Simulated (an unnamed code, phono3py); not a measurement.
# SiC (Moissanite 3C, F-43m): thermal conductivity with phono3py, part 2 of 5

The second- and third-order constants of SiC (Moissanite 3C) come from an earlier supercell run; what does phono3py make of them?

What experiment has found for this phase:
- thermal conductivity 360 W/m/K near room temperature (given in “Combining the AFLOW GIBBS and Elastic Libraries to efficiently and robustly screen thermo-mechanical properties of solids”, 2017, arXiv:1611.05714)

phono3py 4.10.0; DFT LDA, scalar-relativistic, plane waves, PAW; phono3py on the unnamed code's force constants.

So far, κ at 300 K (W/m/K): step 2 (relaxation-time solution) 511; step 4 (isotopes none) 586; step 5 (q-mesh of the transport sums 5×5×5) 301; step 6 (q-mesh of the transport sums 9×9×9) 408.

## 7. Another q-mesh, third order supercell 3×3×3, supercell 6×6×6 (run 3)

The q-mesh of the transport sums changes, with the same scattering terms.

Input file phono3py.yaml:

```yaml
phono3py:
  version: "4.10.0"
  frequency_unit_conversion_factor: 15.633302
  symmetry_tolerance: 1.00000e-05

physical_unit:
  atomic_mass: "AMU"
  length: "angstrom"

space_group:
  type: "F-43m"
  number: 216
  Hall_symbol: "F -4 2 3"

primitive_matrix:
- [  1.000000000000000,  0.000000000000000,  0.000000000000000 ]
- [  0.000000000000000,  1.000000000000000,  0.000000000000000 ]
- [  0.000000000000000,  0.000000000000000,  1.000000000000000 ]

supercell_matrix:
- [   3,   0,   0 ]
- [   0,   3,   0 ]
- [   0,   0,   3 ]

# [primitive_cell block left out]
unit_cell:
  lattice:
  - [     0.000000000000000,     2.164484127300000,     2.164484127300000 ] # a
  - [     2.164484127300000,     0.000000000000000,     2.164484127300000 ] # b
  - [     2.164484127300000,     2.164484127300000,     0.000000000000000 ] # c
  points:
  - symbol: Si # 1
    coordinates: [  0.000000000000000,  0.000000000000000,  0.000000000000000 ]
    mass: 28.085000
    reduced_to: 1
  - symbol: C # 2
    coordinates: [  0.250000000000000,  0.250000000000000,  0.250000000000000 ]
    mass: 12.011000
    reduced_to: 2

# [supercell block left out]
phonon_supercell_matrix:
- [   6,   0,   0 ]
- [   0,   6,   0 ]
- [   0,   0,   6 ]

# [phonon_primitive_cell block left out]
# [phonon_supercell block left out]
nac:
  born_effective_charge:
  - # 1 (Si)
    - [  2.731206431529793,  0.000000000000000,  0.000000000000000 ]
    - [  0.000000000000000,  2.731206431529793,  0.000000000000000 ]
    - [  0.000000000000000,  0.000000000000000,  2.731206431529794 ]
  - # 2 (C)
    - [ -2.731206431529793,  0.000000000000000,  0.000000000000000 ]
    - [  0.000000000000000, -2.731206431529793,  0.000000000000000 ]
    - [  0.000000000000000,  0.000000000000000, -2.731206431529794 ]
  dielectric_constant:
    - [  6.916828464599606,  0.000000000000000,  0.000000000000000 ]
    - [  0.000000000000000,  6.916828464599606,  0.000000000000000 ]
    - [  0.000000000000000,  0.000000000000000,  6.916828464599606 ]
  unit_conversion_factor: 14.399645
```

On the command line:

```console
phono3py phono3py.yaml --mesh 13 13 13 --br --isotope --ts 100 300 600
```

The log of the run:

```text
[banner, memory and clock lines left out]
Rust backend (phonors) using rayon (16 threads).
Running in phono3py.load mode.
Spglib version 2.8.0
----------------------------- General settings -----------------------------
Run mode: conductivity-RTA
HDF5 data compression filter: gzip
Crystal structure was read from "phono3py.yaml".
Supercell (dim): [3 3 3]
Phonon supercell (dim-fc2): [6 6 6]
Primitive matrix:
  [1. 0. 0.]
  [0. 1. 0.]
  [0. 0. 1.]
Spacegroup: F-43m (216)
Use -v option to watch primitive cell, unit cell, and supercell structures.
[...]
23.323   (   0.000    0.472    1.351)    1.431
  25.757   (   0.000    2.195   -1.231)    2.516
=================== End of collection of collisions ===================
----------- Thermal conductivity (W/m-k) with tetrahedron method -----------
#  T(K)        xx         yy         zz         yz         xz         xy
  100.0    2774.843   2774.843   2774.843     -0.000     -0.000      0.000
  300.0     451.653    451.653    451.653     -0.000      0.000      0.000
  600.0     177.773    177.773    177.773     -0.000      0.000      0.000

Thermal conductivity related properties were written into
"kappa-m131313.hdf5".
Summary of calculation was written in "phono3py.yaml".
```

Run time: 3.2 s. Hardware: 16 threads of Arm Neoverse V2, shared host; peak memory 0.32 GiB; 21 s of CPU time.

κ at 300 K goes from 511 in the base run to 452 W/(m K).

## 8. Another q-mesh, third order supercell 3×3×3, supercell 6×6×6 (run 4)

The q-mesh of the transport sums changes, with the same scattering terms.

phono3py.yaml is that of step 7.

On the command line:

```console
phono3py phono3py.yaml --mesh 17 17 17 --br --isotope --ts 100 300 600
```

The log of the run:

```text
[banner, memory and clock lines left out]
Rust backend (phonors) using rayon (16 threads).
Running in phono3py.load mode.
Spglib version 2.8.0
----------------------------- General settings -----------------------------
Run mode: conductivity-RTA
HDF5 data compression filter: gzip
Crystal structure was read from "phono3py.yaml".
Supercell (dim): [3 3 3]
Phonon supercell (dim-fc2): [6 6 6]
Primitive matrix:
  [1. 0. 0.]
  [0. 1. 0.]
  [0. 0. 1.]
Spacegroup: F-43m (216)
Use -v option to watch primitive cell, unit cell, and supercell structures.
[...]
23.329   (   0.000    0.467    1.189)    1.277
  25.757   (   0.000    1.796   -0.848)    1.986
=================== End of collection of collisions ===================
----------- Thermal conductivity (W/m-k) with tetrahedron method -----------
#  T(K)        xx         yy         zz         yz         xz         xy
  100.0    3047.402   3047.402   3047.402     -0.000     -0.000      0.000
  300.0     465.898    465.898    465.898     -0.000     -0.000      0.000
  600.0     187.717    187.717    187.717     -0.000     -0.000      0.000

Thermal conductivity related properties were written into
"kappa-m171717.hdf5".
Summary of calculation was written in "phono3py.yaml".
```

Elapsed: 8.8 s, on 16 threads; peak memory 0.32 GiB.

κ at 300 K goes from 511 in the base run to 466 W/(m K).

## 9. Another q-mesh, third order supercell 3×3×3, supercell 6×6×6 (run 5)

The q-mesh of the transport sums changes, with the same scattering terms.

phono3py.yaml is that of step 8.

On the command line:

```console
phono3py phono3py.yaml --mesh 23 23 23 --br --isotope --ts 100 300 600
```

The log of the run:

```text
[banner, memory and clock lines left out]
Rust backend (phonors) using rayon (16 threads).
Running in phono3py.load mode.
Spglib version 2.8.0
----------------------------- General settings -----------------------------
Run mode: conductivity-RTA
HDF5 data compression filter: gzip
Crystal structure was read from "phono3py.yaml".
Supercell (dim): [3 3 3]
Phonon supercell (dim-fc2): [6 6 6]
Primitive matrix:
  [1. 0. 0.]
  [0. 1. 0.]
  [0. 0. 1.]
Spacegroup: F-43m (216)
Use -v option to watch primitive cell, unit cell, and supercell structures.
[...]
23.332   (   1.343    0.787   -0.000)    1.557
  25.757   (  -0.465    1.500   -0.000)    1.570
=================== End of collection of collisions ===================
----------- Thermal conductivity (W/m-k) with tetrahedron method -----------
#  T(K)        xx         yy         zz         yz         xz         xy
  100.0    3374.465   3374.465   3374.465     -0.000     -0.000      0.000
  300.0     502.823    502.823    502.823     -0.000     -0.000      0.000
  600.0     201.009    201.009    201.009     -0.000     -0.000      0.000

Thermal conductivity related properties were written into
"kappa-m232323.hdf5".
Summary of calculation was written in "phono3py.yaml".
```

Run time: 42 s. Hardware: 16 threads; peak memory 0.32 GiB; 8.6 min of CPU time.

W/m/K. Kappa, by row:

```csv
T (K),xx,yy,zz,yz,xz,xy
100,3374,3374,3374,0,0,0
300,502.8,502.8,502.8,0,0,0
600,201,201,201,0,0,0
```

κ at 300 K goes from 511 in the base run to 503 W/(m K).

## 10. Another q-mesh, third order supercell 3×3×3, supercell 6×6×6 (run 6)

The q-mesh of the transport sums changes, with the same scattering terms.

phono3py.yaml is that of step 9.

On the command line:

```console
phono3py phono3py.yaml --mesh 29 29 29 --br --isotope --ts 100 300 600
```

The log of the run:

```text
[banner, memory and clock lines left out]
Rust backend (phonors) using rayon (16 threads).
Running in phono3py.load mode.
Spglib version 2.8.0
----------------------------- General settings -----------------------------
Run mode: conductivity-RTA
HDF5 data compression filter: gzip
Crystal structure was read from "phono3py.yaml".
Supercell (dim): [3 3 3]
Phonon supercell (dim-fc2): [6 6 6]
Primitive matrix:
  [1. 0. 0.]
  [0. 1. 0.]
  [0. 0. 1.]
Spacegroup: F-43m (216)
Use -v option to watch primitive cell, unit cell, and supercell structures.
[...]
23.336   (   0.000    0.358    0.807)    0.883
  25.758   (  -0.000    1.124   -0.438)    1.207
=================== End of collection of collisions ===================
----------- Thermal conductivity (W/m-k) with tetrahedron method -----------
#  T(K)        xx         yy         zz         yz         xz         xy
  100.0    3563.471   3563.471   3563.471     -0.000     -0.000      0.000
  300.0     539.241    539.241    539.241     -0.000      0.000      0.000
  600.0     217.570    217.570    217.570     -0.000      0.000      0.000

Thermal conductivity related properties were written into
"kappa-m292929.hdf5".
Summary of calculation was written in "phono3py.yaml".
```

Wall time 2.4 min (16 threads); peak memory 0.32 GiB; 33 min of CPU time.

κ at 300 K goes from 511 in the base run to 539 W/(m K).

## 11. Another q-mesh, third order supercell 3×3×3, supercell 6×6×6 (run 7)

The q-mesh of the transport sums changes, with the same scattering terms.

phono3py.yaml is that of step 10.

On the command line:

```console
phono3py phono3py.yaml --mesh 37 37 37 --br --isotope --ts 100 300 600
```

The log of the run:

```text
[banner, memory and clock lines left out]
Rust backend (phonors) using rayon (16 threads).
Running in phono3py.load mode.
Spglib version 2.8.0
----------------------------- General settings -----------------------------
Run mode: conductivity-RTA
HDF5 data compression filter: gzip
Crystal structure was read from "phono3py.yaml".
Supercell (dim): [3 3 3]
Phonon supercell (dim-fc2): [6 6 6]
Primitive matrix:
  [1. 0. 0.]
  [0. 1. 0.]
  [0. 0. 1.]
Spacegroup: F-43m (216)
Use -v option to watch primitive cell, unit cell, and supercell structures.
[...]
23.337   (   0.000    0.301    0.657)    0.723
  25.758   (  -0.000    0.895   -0.332)    0.954
=================== End of collection of collisions ===================
----------- Thermal conductivity (W/m-k) with tetrahedron method -----------
#  T(K)        xx         yy         zz         yz         xz         xy
  100.0    3733.235   3733.235   3733.235     -0.000      0.000      0.000
  300.0     552.265    552.265    552.265     -0.000      0.000      0.000
  600.0     223.219    223.219    223.219     -0.000      0.000      0.000

Thermal conductivity related properties were written into
"kappa-m373737.hdf5".
Summary of calculation was written in "phono3py.yaml".
```

Wall time 11 min (16 threads); peak memory 0.32 GiB; 2.4 h of CPU time.

W/m/K. Kappa, by row:

```csv
T (K),xx,yy,zz,yz,xz,xy
100,3733,3733,3733,0,0,0
300,552.3,552.3,552.3,0,0,0
600,223.2,223.2,223.2,0,0,0
```

κ at 300 K goes from 511 in the base run to 552 W/(m K).

## 12. Mesh convergence

This step: DFT LDA, scalar-relativistic, plane waves, PAW (phono3py 4.10.0).

Series, by row:

```csv
mesh points along each axis,kappa at 100 K (W/m/K),kappa at 300 K (W/m/K),kappa at 600 K (W/m/K),seconds
5,1221,300.8,129.5,1.63
9,2151,407.9,169.7,1.84
13,2775,451.7,177.8,3.24
17,3047,465.9,187.7,8.79
23,3374,502.8,201,41.56
29,3563,539.2,217.6,145.8
37,3733,552.3,223.2,655.2
```

## 13. Boundary scattering, third order supercell 3×3×3, supercell 6×6×6

A boundary term v/L is added to each rate, a simple model of grains or a thin sample.

This step: DFT LDA, scalar-relativistic, plane waves, PAW; phono3py on the unnamed code's force constants (phono3py 4.10.0).

phono3py.yaml is that of step 11.

On the command line:

```console
phono3py phono3py.yaml --mesh 25 25 25 --br --isotope --boundary-mfp 0.3 --ts 100 150 200 300 400 500 600 800
```

The log of the run:

```text
[banner, memory and clock lines left out]
Rust backend (phonors) using rayon (16 threads).
Running in phono3py.load mode.
Spglib version 2.8.0
----------------------------- General settings -----------------------------
Run mode: conductivity-RTA
HDF5 data compression filter: gzip
Crystal structure was read from "phono3py.yaml".
Supercell (dim): [3 3 3]
Phonon supercell (dim-fc2): [6 6 6]
Primitive matrix:
  [1. 0. 0.]
  [0. 1. 0.]
  [0. 0. 1.]
Spacegroup: F-43m (216)
Use -v option to watch primitive cell, unit cell, and supercell structures.
NAC parameters were read from "phono3py.yaml".
fc3 was read from "fc3.hdf5".
fc2 was read from "fc2.hdf5".
----------------------------- Force constants ------------------------------
Max drift of fc3: -0.00000000 (xzx) -0.00000000 (xzx) -0.00000000 (xxz)
Max drift of fc2: -0.00000000 (xx) -0.00000000 (xx)
--------------------------- Calculation settings ---------------------------
Non-analytical term correction (NAC): True
NAC unit conversion factor:  14.39964
BZ integration: Tetrahedron-method
Temperature:  100.0  150.0  200.0  300.0  400.0 ... 800.0
Cutoff frequency: 0.01
Mesh sampling: [ 25 25 25 ]
Generating grid system ... [ 25 25 25 ]
fc3-r2q-transformation over three atoms: True
--------------------------- Phonon calculations ----------------------------
  PRB 50, 13035(R) (1994), PRB 55, 10355 (1997)
  G-cutoff distance: 1.52, Number of G-points: 307, Lambda: 0.42
Running harmonic phonon calculations...
-------------------- Lattice thermal conductivity (RTA) --------------------
Running heat capacity calculations...
Running velocity calculations...
Running isotope scattering calculations with tetrahedron method...
======================= Grid point 0 (1/455) =======================
q-point: ( 0.00  0.00  0.00)
Boundary mean free path (micrometer): 0.30000
Mass variance parameters: 2.01e-04 7.39e-05
Number of triplets: 455
Frequency     group velocity (x, y, z)     |gv|
   0.000   (   0.000    0.000    0.000)    0.000
   0.000   (   0.000    0.000    0.000)    0.000
   0.000   (   0.000    0.000    0.000)    0.000
  23.910   (  -0.000    0.000    0.000)    0.000
  23.910   (   0.000    0.000   -0.000)    0.000
  23.910   (   0.000    0.000    0.000)    0.000
======================= Grid point 1 (2/455) =======================
q-point: ( 0.04  0.00  0.00)
Boundary mean free path (micrometer): 0.30000
Mass variance parameters: 2.01e-04 7.39e-05
Number of triplets: 1469
Frequency     group velocity (x, y, z)     |gv|
   1.114   ( -39.906   39.906   39.906)   69.119
   1.114   ( -39.906   39.906   39.906)   69.119
   2.128   ( -76.245   76.245   76.245)  132.059
  23.897   (   0.956   -0.956   -0.956)    1.655
  23.897   (   0.956   -0.956   -0.956)    1.655
  29.137   (   2.773   -2.773   -2.773)    4.802
[452 grid points left out]
======================= Grid point 4107 (455/455) =======================
q-point: ( 0.72  0.48  0.24)
Boundary mean free path (micrometer): 0.30000
Mass variance parameters: 2.01e-04 7.39e-05
Number of triplets: 4069
Frequency     group velocity (x, y, z)     |gv|
  12.000   (  -0.000    0.937    8.751)    8.801
  13.818   (  -0.000   10.382    1.487)   10.488
  16.139   (   0.000   -9.008    2.219)    9.277
  22.298   (   0.000   -1.316   -3.339)    3.589
  23.335   (   0.000    0.393    0.909)    0.990
  25.757   (  -0.000    1.288   -0.522)    1.390
=================== End of collection of collisions ===================
----------- Thermal conductivity (W/m-k) with tetrahedron method -----------
#  T(K)        xx         yy         zz         yz         xz         xy
  100.0     128.645    128.645    128.645     -0.000     -0.000      0.000
  150.0     207.847    207.847    207.847     -0.000     -0.000      0.000
  200.0     223.138    223.138    223.138     -0.000     -0.000      0.000
  300.0     190.416    190.416    190.416     -0.000     -0.000      0.000
  400.0     156.303    156.303    156.303     -0.000     -0.000      0.000
  500.0     131.832    131.832    131.832     -0.000     -0.000      0.000
  600.0     114.172    114.172    114.172     -0.000     -0.000      0.000
  800.0      90.593     90.593     90.593     -0.000     -0.000      0.000

Thermal conductivity related properties were written into
"kappa-m252525.hdf5".
Summary of calculation was written in "phono3py.yaml".
```

Run time: 74 s. Hardware: 16 threads; peak memory 0.32 GiB.

This step gave:

| Item | Value |
| --- | --- |
| κ at 300 K | 190.4 W/m/K |
| κ xx, yy, zz at 300 K | 190.4, 190.4, 190.4 W/m/K |

W/m/K. Kappa, by row:

```csv
T (K),xx,yy,zz,yz,xz,xy
100,128.6,128.6,128.6,0,0,0
150,207.8,207.8,207.8,0,0,0
200,223.1,223.1,223.1,0,0,0
300,190.4,190.4,190.4,0,0,0
400,156.3,156.3,156.3,0,0,0
500,131.8,131.8,131.8,0,0,0
600,114.2,114.2,114.2,0,0,0
800,90.59,90.59,90.59,0,0,0
```

κ at 300 K goes from 511 in the base run to 190 W/(m K).

## 14. Boundary scattering, third order supercell 3×3×3, supercell 6×6×6 (run 2)

A boundary term v/L is added to each rate, a simple model of grains or a thin sample.

phono3py.yaml is that of step 13.

On the command line:

```console
phono3py phono3py.yaml --mesh 25 25 25 --br --isotope --boundary-mfp 1 --ts 100 150 200 300 400 500 600 800
```

The log of the run:

```text
[banner, memory and clock lines left out]
Rust backend (phonors) using rayon (16 threads).
Running in phono3py.load mode.
Spglib version 2.8.0
----------------------------- General settings -----------------------------
Run mode: conductivity-RTA
HDF5 data compression filter: gzip
Crystal structure was read from "phono3py.yaml".
Supercell (dim): [3 3 3]
Phonon supercell (dim-fc2): [6 6 6]
Primitive matrix:
  [1. 0. 0.]
  [0. 1. 0.]
  [0. 0. 1.]
Spacegroup: F-43m (216)
Use -v option to watch primitive cell, unit cell, and supercell structures.
[...]
----------- Thermal conductivity (W/m-k) with tetrahedron method -----------
#  T(K)        xx         yy         zz         yz         xz         xy
  100.0     302.131    302.131    302.131     -0.000     -0.000      0.000
  150.0     411.459    411.459    411.459     -0.000     -0.000      0.000
  200.0     388.888    388.888    388.888     -0.000     -0.000      0.000
[...]
600.0     146.712    146.712    146.712     -0.000     -0.000      0.000
  800.0     111.952    111.952    111.952     -0.000     -0.000      0.000

Thermal conductivity related properties were written into
"kappa-m252525.hdf5".
Summary of calculation was written in "phono3py.yaml".
```

Elapsed: 75 s, on 16 threads; peak memory 0.32 GiB.

Numbers from this step:

| Property | Result |
| --- | --- |
| κ at 300 K | 285.7 W/m/K |
| κ xx, yy, zz at 300 K | 285.7, 285.7, 285.7 W/m/K |

W/m/K. Kappa, by row:

```csv
T (K),xx,yy,zz,yz,xz,xy
100,302.1,302.1,302.1,0,0,0
150,411.5,411.5,411.5,0,0,0
200,388.9,388.9,388.9,0,0,0
300,285.7,285.7,285.7,0,0,0
400,217,217,217,0,0,0
500,174.7,174.7,174.7,0,0,0
600,146.7,146.7,146.7,0,0,0
800,112,112,112,0,0,0
```

κ at 300 K goes from 511 in the base run to 286 W/(m K).

(Continued in part 3 of 5.)

[Logs are printed without paths, hosts, clocks, repeated set-up lines and the standing remarks that a program may print on its own settings, such as how far it seeks lower states.]

[Hosts, paths, dates, database ids (printed as entryN), source tags and the programs' standing remarks are cut or masked in the printed files.]

[A step with changed settings may run another functional than the one named; its input shows which.]
